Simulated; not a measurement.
**GaCuSe2 (I-42d): G0W0 under other settings**

A base run on GaCuSe2 (I-42d), then changed inputs.

Program: an electronic-structure code. Level of theory: G0W0 on PBE, plane waves, PAW; PAW set soft_1. Results are calculated unless marked as measured.

In doubt: one-shot GW on d or f shells is unsure, so the values of those runs are not to be relied on.

## 1. Starting point

It takes space group I-42d (No. 122, tetragonal). The conventional cell has a = 5.619 Å, b = 5.619 Å, c = 11.026 Å, α = 90.00°, β = 90.00°, γ = 90.00°. Nearest to Ga lie 4 Se at 2.42 Å. Nearest to Cu lie 4 Se at 2.42 Å. Nearest to Se lie 2 Ga at 2.42 Å and 2 Cu at 2.42 Å. Farther neighbours and most contacts between anions are not listed.

Coordinates:

```cif
data_structure
_symmetry_space_group_name_H-M 'P 1'
_symmetry_Int_Tables_number 1
_cell_length_a 6.7956
_cell_length_b 6.7956
_cell_length_c 6.7956
_cell_angle_alpha 131.158
_cell_angle_beta 131.158
_cell_angle_gamma 71.562
_cell_volume 174.07
loop_
_atom_site_label
_atom_site_type_symbol
_atom_site_fract_x
_atom_site_fract_y
_atom_site_fract_z
_atom_site_occupancy
Ga1 Ga 0.50000 0.50000 0.00000 1
Ga2 Ga 0.25000 0.75000 0.50000 1
Cu3 Cu 0.00000 0.00000 0.00000 1
Cu4 Cu 0.75000 0.25000 0.50000 1
Se5 Se 0.37500 0.37562 0.50062 1
Se6 Se 0.62438 0.12500 0.99938 1
Se7 Se 0.87500 0.87438 0.49938 1
Se8 Se 0.12562 0.62500 0.00062 1
```

The cell and positions come from the Crystallography Open Database and are kept as given unless a step says otherwise.

## 2. The base run: 4×4×4 mesh, 395 empty bands, screening to 100 eV, PAW set soft_1 files

Now the one-shot GW correction: screening in the RPA, then the self-energy of the levels asked for. This step takes PAW set soft_1 files.

File input.yaml:

```yaml
crystal:
  lattice:
    - [-2.80955, 2.80955, 5.513]
    - [2.80955, -2.80955, 5.513]
    - [2.80955, 2.80955, -5.513]
  atoms:
    - { symbol: Ga, position: [0.5, 0.5, 0.0] }
    - { symbol: Ga, position: [0.25, 0.75, 0.5] }
    - { symbol: Cu, position: [0.0, 0.0, 0.0] }
    - { symbol: Cu, position: [0.75, 0.25, 0.5] }
    - { symbol: Se, position: [0.375, 0.37562, 0.50062] }
    - { symbol: Se, position: [0.62438, 0.125, 0.99938] }
    - { symbol: Se, position: [0.875, 0.87438, 0.49938] }
    - { symbol: Se, position: [0.12562, 0.625, 0.00062] }
kpoints:
  mp_grid: { grid: [4, 4, 4] }
hamiltonian:
  xc: pbe
  pseudopotentials: { kind: paw, paw: { folder: soft_1 } }
scf:
  occupations: { method: fixed }
gw:
  n_empty_bands: 395
  ecut_chi: 100
  qp_bands: [v2, c2]
  qp_kpoints: band_edges
  screening: { model: contour_deformation }
```

Started as:

```
$ dft run input.yaml --threads 2 --pin off --max-ram 92160MiB --backend cuda --events-out ev --progress --plain --runs-dir out --devices 1 --max-vram 13GiB
```

Numbers of over 12 decimals in the logs are rounded to 6 here.

Log:

```text
GPUs: using 1 of 1 available (devices: 1).
Engine: dft, x86_64-unknown-linux-gnu
Pseudopotentials: kind: paw
Pseudopotential: Ga, paw, valence charge 13, recommended cutoff 420 eV (normal), soft_1/Ga.paw
Pseudopotential: Cu, paw, valence charge 19, recommended cutoff 420 eV (normal), soft_1/Cu.paw
Pseudopotential: Se, paw, valence charge 16, recommended cutoff 420 eV (normal), soft_1/Se.paw
Functional definition: PBE
  parameter kappa = 0.804
  parameter beta = 0.066725
  exchange = pbe_x(kappa = kappa, mu = beta*pi^2/3)
  correlation = pbe_c(beta = beta)
device memory: the entry about to start is reckoned to put 3.1 GiB on a device that reports 53.8 GiB free (of which the cap on the GPU budget leaves the run 13.0 GiB)
GPU FFT provider: cuFFT
GPU libraries: cuBLAS 13.8.2, cuFFT 12.4.0, cuSOLVER 12.3.4
Crystal: 8 atoms, lattice volume = 174.069 Å³
Basis set: ecut = 420 eV, 3451 PW (Γ)
Bands: 77, of which v1, the nominal top of the filled ones, is band 64 counted from 1 (63 counted from 0)
Symmetry: 8 space group operations
Space group: I-42d (ITA 122), of the structure as read, at distance tolerance 5.6e-5 Å
k-points: 13 of 64 (time reversal used)
Non-local potential: Ga, projectors of the file, l = 0: 2, l = 1: 2, l = 2: 3, l = 3: 1
Non-local potential: Cu, projectors of the file, l = 0: 3, l = 1: 2, l = 2: 3, l = 3: 1
Non-local potential: Se, projectors of the file, l = 0: 2, l = 1: 2, l = 2: 3, l = 3: 1
PAW form: soft (Blöchl's): semilocal exchange-correlation on the pseudo side does not see the compensation charge
PAW one-centre angular grid: Ga, 590 points (default); XC on 64 Gauss nodes
PAW one-centre angular grid: Cu, 590 points (default); XC on 64 Gauss nodes
PAW one-centre angular grid: Se, 590 points (default); XC on 64 Gauss nodes
Initial density: superposition of atomic densities (chi_scale 0.1, normalization cell, long waves kept (reshape's long-wave potential 0.00 eV rms))
Initial wavefunctions: pseudopotential atomic-orbital guess
GPU buffer pool allocated for 110592 grid points (all kernels)
GPU transforms: local potential and band sums: pruned to the plane-wave sphere, on 45×45×45
Functional: x = pbe(κ = 0.804, μ = 0.219515), c = pbe(β = 0.066725)
SCF iter   1: F=—  HF=-42697.620019 eV  |F-HF|=—  |Δ(HF+E_count)|=         —  Δρ=5.71e-2  dr2=4.13e0  ethr=3.10e-3  ⟨swp⟩=4.5  Hψ=2816  notcnv=0  defer=131
preconditioner: auto → Resta (q_TF=auto, 2.592 Å⁻¹)  ε∞=4.4  [insulator: Δε(μ)=0.558 eV  Ē_g=12.923 eV  n_scr=60 (ndim 8)  ℏωp=23.9 eV  f_vac=0.054  ε∞_Penn≈4.4]
SCF iter   2: F=—  HF=-42696.890323 eV  |F-HF|=—  |Δ(HF+E_count)|=   7.30e-1  Δρ=4.55e-2  dr2=1.93e0  ethr=3.10e-3  ⟨swp⟩=2.5  Hψ=1710  notcnv=0  defer=102
[...]
E_xc         = -603.508695
  E_vxc        = -649.684831  (∫ρ·V_xc dr)
  E_paw        = -16145.337737  (= ΣΔE_a)
  E_vpaw       = -3070.296283  (= ΣTr[D̂ρ^β])
  E_aug_tail   = 0.000064  (compensation charges beyond the density's cutoff)
  E_ewald      = -14336.105182
  E_smearing   = -0.000000  (= −TS)
  E_closure    = -0.000000  (closes the sum)
  Σ components = -42696.497043   (vs F -42696.497043, Δ=0.00e0)
--- Band table (eV; the first three rows and the last of 13) ---
  k-point 0: bands = [... 60 lower, 7.0124, 8.4122, 8.4122, 8.5406, 8.7722, 10.4455, 10.8138, 12.5284, ... 9 higher]
  k-point 1: bands = [... 60 lower, 7.2481, 7.3059, 7.9141, 8.2571, 10.2364, 10.7663, 11.7446, 12.1273, ... 9 higher]
  k-point 2: bands = [... 60 lower, 7.7229, 7.7229, 8.0399, 8.0399, 9.7272, 9.7272, 11.8613, 11.8613, ... 9 higher]
  k-point 12: bands = [... 60 lower, 7.3137, 7.3137, 7.6311, 7.6311, 10.4165, 10.4165, 10.5009, 10.5009, ... 9 higher]
--- G₀W₀: contour deformation, 9 samples at zero and on the imaginary axis and 2 off it, 64 q-points, 395 empty bands' worth ---
  eigenvalues of the whole cell's RPA ε∞ on this k-mesh (on a slab, of 1 + 4πα/V) = 45.6866, 45.6866, 136.0800; static W/v taken at q = 0 is 0.015307
  bands read: the sum over 459 bands ends inside a degenerate multiplet in 4 slots, whose members it reads at an even weight; the widest, k=2: bands 459 to 460 (counted from 1) at 1/2 each
  gw.qp_kpoints: band_edges: 8 of 13 stored k-points solved, in 1 pass; an edge of the gap read off the rows below is read off those points alone
    valence top: of the k-points left out ik 8 came nearest to being solved in a further pass, in band 64 (counted from 1, as in the quasiparticle table): it holds the edge there only if its correction is more favourable than any solved in that band by at least 0.520 eV; those differ by 0.032 eV
    conduction bottom: of the k-points left out ik 7 came nearest to being solved in a further pass, in band 66 (counted from 1, as in the quasiparticle table): it holds the edge there only if its correction is more favourable than any solved in that band by at least 1.112 eV; those differ by 0.278 eV
    ik  band        ε_KS         Σx   Σc(E_QP)       V_xc       Z   E_QP_lin       E_QP  E_QP is
     0    63      8.4122   -31.2546     4.5445   -26.4129  0.6676     8.1008     8.1150  root
     0    64      8.5406   -31.6903     4.6451   -26.7508  0.6667     8.2323     8.2461  root
     0    65      8.7722   -11.1930    -3.4300   -14.8921  0.7271     9.0523     9.0413  root
     0    66     10.4455    -9.6136    -3.3067   -12.9033  0.7259    10.4286    10.4285  root
     1    63      7.9141   -33.9367     5.7697   -27.8557  0.6431     7.5862     7.6028  root
     1    64      8.2571   -31.5614     4.8009   -26.4489  0.6629     7.9293     7.9455  root
     1    65     10.2364   -12.5252    -3.4395   -16.2324  0.7114    10.5152    10.5041  root
     1    66     10.7663   -11.7510    -3.4888   -15.4295  0.7128    10.9612    10.9560  root
[...]
12    63      7.6311   -35.1890     6.2421   -28.6278  0.6346     7.2942     7.3119  root
    12    64      7.6311   -35.1890     6.2421   -28.6278  0.6346     7.2942     7.3119  root
    12    65     10.4165   -13.6609    -3.0825   -16.9469  0.7096    10.6260    10.6200  root
    12    66     10.4165   -13.6609    -3.0825   -16.9469  0.7096    10.6260    10.6200  root
[key lines of the parts left out:]
SCF converged after 11 iterations
Free energy (F): -42696.497043 eV
Fermi energy:    8.540614 eV
```

Run time: 51 s. Hardware: 1 × NVIDIA H100 80GB HBM3 (shared by 6 runs) with 2 threads of AMD EPYC 7R13 (Zen 3), shared host; peak memory 2 GiB; 74 s of CPU time.

Numbers from this step:

| Quantity | Value |
| --- | --- |
| bands summed | 459 |
| RPA ε∞ on this mesh (eigenvalues) | 45.69, 45.69, 136.1 |
| plane waves in the screening matrix | 405 |
| q-points in the mesh | 64 |
| G0W0 gap on the mesh | 0.7952 eV |
| k of the valence top | 0, 0, 0 |
| k of the conduction bottom | 0, 0, 0 |
| starting gap on the mesh | 0.2316 eV |
| Z at the valence top | 0.6667 |
| Z at the conduction bottom | 0.7271 |
| least direct G0W0 gap on the computed points | 0.7952 eV |

The gap on the mesh goes from 0.23 eV to 0.80 eV, a correction of +0.56 eV. Between the two edge states, bare exchange in place of the xc potential would open the gap by 8.64 eV, and correlation takes back 8.08 eV.

## 3. Variant: low screening cutoff

input.yaml, as its differences from that of step 2:

```diff
@@ -22,4 +22,4 @@
 gw:
-  n_empty_bands: 395
-  ecut_chi: 100
+  n_empty_bands: 519
+  ecut_chi: 40
   qp_bands: [v2, c2]
```

Log:

```text
GPUs: using 1 of 1 available (devices: 1).
[...]
GPU FFT provider: cuFFT
GPU libraries: cuBLAS 13.8.2, cuFFT 12.4.0, cuSOLVER 12.3.4
Crystal: 8 atoms, lattice volume = 174.069 Å³
Basis set: ecut = 420 eV, 3451 PW (Γ)
Bands: 77, of which v1, the nominal top of the filled ones, is band 64 counted from 1 (63 counted from 0)
Symmetry: 8 space group operations
[...]
k-points: 13 of 64 (time reversal used)
[...]
GPU buffer pool allocated for 110592 grid points (all kernels)
[...]
SCF iter   1: F=—  HF=-42697.620019 eV  |F-HF|=—  |Δ(HF+E_count)|=         —  Δρ=5.71e-2  dr2=4.13e0  ethr=3.10e-3  ⟨swp⟩=4.5  Hψ=2816  notcnv=0  defer=131
[...]
SCF iter  11: F=-42696.497043 eV  HF=-42696.497043 eV  |F-HF|=3.20e-9  |Δ(HF+E_count)|=   2.46e-7  Δρ=2.39e-6  dr2=7.70e-9  ethr=7.81e-11  ⟨swp⟩=9.2  Hψ=4028  notcnv=0
SCF 1 converged in 11 iterations: F = -42696.497043 eV  dr2 = 7.70e-9
[...]
NSCF: frozen V_eff on 13 k-points
[...]
G₀W₀ screening: q 1/13
[... further progress lines ...]
[...]
SCF converged after 11 iterations
Free energy (F): -42696.497043 eV
[...]
Internal energy: -42696.497043 eV  (E = F + TS)
E sigma→0 (E₀):  -42696.497043 eV
Fermi energy:    8.540614 eV
[...]
--- Band table (eV; the first three rows and the last of 13) ---
  k-point 0: bands = [... 60 lower, 7.0124, 8.4122, 8.4122, 8.5406, 8.7722, 10.4455, 10.8138, 12.5284, ... 9 higher]
[...]
0    66     10.4455    -9.6136    -3.3870   -12.9033  0.7296    10.3492    10.3482  root
     1    63      7.9141   -33.9367     5.1455   -27.8557  0.6556     7.1471     6.9786  root ?
     1    64      8.2571   -31.5614     4.5724   -26.4489  0.6751     7.6229     7.7169  root ?
     1    65     10.2364   -12.5252    -3.3086   -16.2324  0.7181    10.6688    10.6349  root
     1    66     10.7663   -11.7510    -3.4576   -15.4295  0.7185    10.9953    10.9872  root
     2    63      8.0399   -32.9894     4.8652   -27.2276  0.6645     7.3247     7.1434  root ?
     2    64      8.0399   -32.9894     4.8652   -27.2276  0.6645     7.3247     7.1434  root ?
     2    65      9.7272   -11.7101    -3.3330   -15.3824  0.7257    10.0874    10.0665  root
     2    66      9.7272   -11.7101    -3.3330   -15.3824  0.7257    10.0874    10.0665  root
     3    63      7.9288   -32.3158     4.6294   -26.8281  0.6651     7.2518     7.0705  root ?
     3    64      8.3001   -31.9960     4.3956   -26.7632  0.6729     7.6445     7.4629  root ?
     3    65     10.1435   -13.1870    -3.0889   -16.6471  0.7190    10.5418    10.5146  root
     3    66     11.0993   -12.1066    -3.5776   -15.9838  0.7125    11.4141    11.3989  root
[...]
11    63      7.6544   -34.6201     5.3834   -28.3067  0.6486     6.8895     6.7244  root ?
    11    64      7.6544   -34.6201     5.3834   -28.3067  0.6486     6.8895     6.7244  root ?
    11    65     10.4594   -12.3225    -3.4100   -16.1021  0.7179    10.8560    10.8289  root
    11    66     10.4594   -12.3225    -3.4100   -16.1021  0.7179    10.8560    10.8289  root
    12    63      7.6311   -35.1890     5.6085   -28.6278  0.6472     6.8388     6.6784  root ?
    12    64      7.6311   -35.1890     5.6085   -28.6278  0.6472     6.8388     6.6784  root ?
    12    65     10.4165   -13.6609    -3.0730   -16.9469  0.7164    10.6365    10.6296  root
    12    66     10.4165   -13.6609    -3.0730   -16.9469  0.7164    10.6365    10.6296  root
```

It took 64 s on 1 × NVIDIA H100 80GB HBM3 (shared by 6 runs) with 2 threads; peak memory 1.9 GiB.

Against the base:

```tsv
setting	base	variant
empty bands	395	519
screening cutoff (eV)	100	40
```

```tsv
quantity	variant	base
starting gap on the mesh	0.232	0.232
G0W0 gap on the mesh	1.148	0.795
least direct G0W0 gap on the computed points	1.148	0.795
Z at the valence top	0.679	0.667
Z at the conduction bottom	0.733	0.727
```

## 4. Outcome

```json
{
 "base": "0.80 eV, 51 s",
 "low screening cutoff": "1.15 eV, 64 s"
}
```

What this shows: Low screening cutoff: the gap moves by +0.35 eV; such settings are too crude to quote. The variant differs from the base in empty bands and screening cutoff together, so the change can't be laid to one of them. All runs here use a coarse mesh and modest cutoffs; they test settings and are not final values. The 4×4×4 mesh is coarse for this cell (its supercell is 27 Å along the shortest edge). The RPA ε∞ on it, from the PBE start, is 45.69 and 136.08; such meshes misread the long-range screening, most where the gap is narrow. The RPA ε∞ on this mesh reaches over 25; with a narrow direct gap a coarse mesh can overstate it, and the correction is then too small. A d shell, filled or nearly so, lies near the gap. One-shot GW converges very slowly in bands there, not always from below, and on a semilocal start the gap tends to come out low; starts rich in exact exchange can overshoot instead. The many-body steps are scalar-relativistic: spin-orbit coupling is not in them.

[Paths, hosts, dates, memory and timing lines, banners, echoed tables and standing remarks are left out of the program output.]

[Logs are printed without paths, hosts, clocks, repeated set-up lines and the standing remarks that a program may print on its own settings, such as how far it seeks lower states.]

[Runs of the session that timed out or met a known fault of the program may be left out.]

[Cells called generated may have been cut or substituted from an entry of the Crystallography Open Database or the Materials Project.]

[Hosts, paths, dates, database ids (printed as entryN), source tags and the programs' standing remarks are cut or masked in the printed files.]
